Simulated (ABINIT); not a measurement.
An input for ABINIT 10.8.3 (MgO (P6_3/mmc)):

```
acell 3*1.0 Angstrom
rprim 
  3.486377862706 0.000000000024 0.000000000000
  -1.743188931373 3.019291796283 0.000000000000
  0.000000000000 0.000000000000 4.178041220000
ntypat 2
znucl 12 8
natom 4
typat 1 1 2 2
xred 
  0.666666666667 0.333333333333 0.750000000000
  0.333333333333 0.666666666667 0.250000000000
  0.666666666667 0.333333333333 0.250000000000
  0.333333333333 0.666666666667 0.750000000000
pp_dirpath "pseudos"
pseudos "Mg.upf, O.upf"
ecut 38
ngkpt 3 3 4
nshiftk 1
shiftk 0 0 0
kptopt 1
chksymbreak 0
irdden 1
istwfk *1
nband 1140
prtvol 0
optdriver 6
gwr_task "HDIAGO"
paral_kgb 0
occopt 1
indata_prefix "in"
outdata_prefix "out"
tmpdata_prefix "tmp"
```

```sh
OMP_NUM_THREADS=1 mpirun -n 4 abinit run.abi > log
```

How long will it take on 4 MPI ranks of Arm Neoverse V2, shared host, and how much memory?

It took 96 s; on shared hardware allow 48 s to 3.2 min. Peak host memory was 2.8 GiB.

[Paths, hosts, dates, memory and timing lines, banners, echoed tables and standing remarks are left out of the program output.]

[Logs are printed without paths, hosts, clocks, repeated set-up lines and the standing remarks that a program may print on its own settings, such as how far it seeks lower states.]

[Runs of the session that timed out or met a known fault of the program may be left out.]

[Hosts, paths, dates, database ids (printed as entryN), source tags and the programs' standing remarks are cut or masked in the printed files.]

[G0W0 gaps are taken among the corrected bands and points alone; a level outside them can change the order at an edge.]

[Where the unnamed code stands beside ABINIT at settings called matched, ABINIT's density can come from a denser mesh and the files from another edition; pairs whose starting gaps differed by over 0.03 eV were left out, so agreement reads better than it is.]
